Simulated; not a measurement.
Computed results, one entry a study.

```
! title: HgSe (F-43m): thermal expansion under pressure
! method: DFT RPBE, scalar-relativistic, plane waves, PAW
! program: unnamed code
! settings of one run: cutoff 487.2 eV, 12×12×12 k-mesh, Methfessel-Paxton occupations, smearing width 0.2 eV, search for lower states off, highest temperature 800 K, 4×4×4 q-mesh, PAW set soft 2
! cost: 8 runs, 39 min in all on 8 threads of Arm Neoverse V2, shared host (the runs of this entry)
! notes: The program’s warnings: phonon interpolation lacks quadrupole term and thermal expansion settings. Between 298.15 and 800 K the bulk modulus falls by 33 % and the Grüneisen parameter grows; in this range the quasi-harmonic approximation, which lacks anharmonicity at fixed volume, tends to overshoot. C_P at room temperature is 98 % of the classical 3R an atom. In this metal the study includes the electrons’ free energy, which adds a term that grows with temperature, so the heat capacities need not level off at 3R. The program warned that the phonons of some cells were interpolated without the dipole term. [rest of the remark cut]
! settings of these figures: RPBE, 487.2 eV, k 12×12×12, q 4×4×4, 2 GPa
! volume expansion coefficient at 298 K: 10.27 1e-6/K
! C_P at 298 K: 24.40 J/mol-atom/K
! entropy at 298 K: 52.54 J/mol-atom/K
! isothermal bulk modulus at 298 K: 37.36 GPa
! Grüneisen parameter at 298 K: 0.2903
! volume at 298 K: 30.63 Å³/atom
! principal linear expansion coefficients at 298 K: 3.424, 3.424, 3.424 1e-6/K
CELL_PARAMETERS angstrom
0.00000 3.12532 3.12532
3.12532 0.00000 3.12532
3.12532 3.12532 0.00000
ATOMIC_POSITIONS crystal
Hg 0.00000 0.00000 0.00000
Se 0.25000 0.25000 0.25000
```

[Logs are printed without paths, hosts, clocks, repeated set-up lines and the standing remarks that a program may print on its own settings, such as how far it seeks lower states.]

[Hosts, paths, dates, database ids (printed as entryN), source tags and the programs' standing remarks are cut or masked in the printed files.]

[A step with changed settings may run another functional than the one named; its input shows which.]
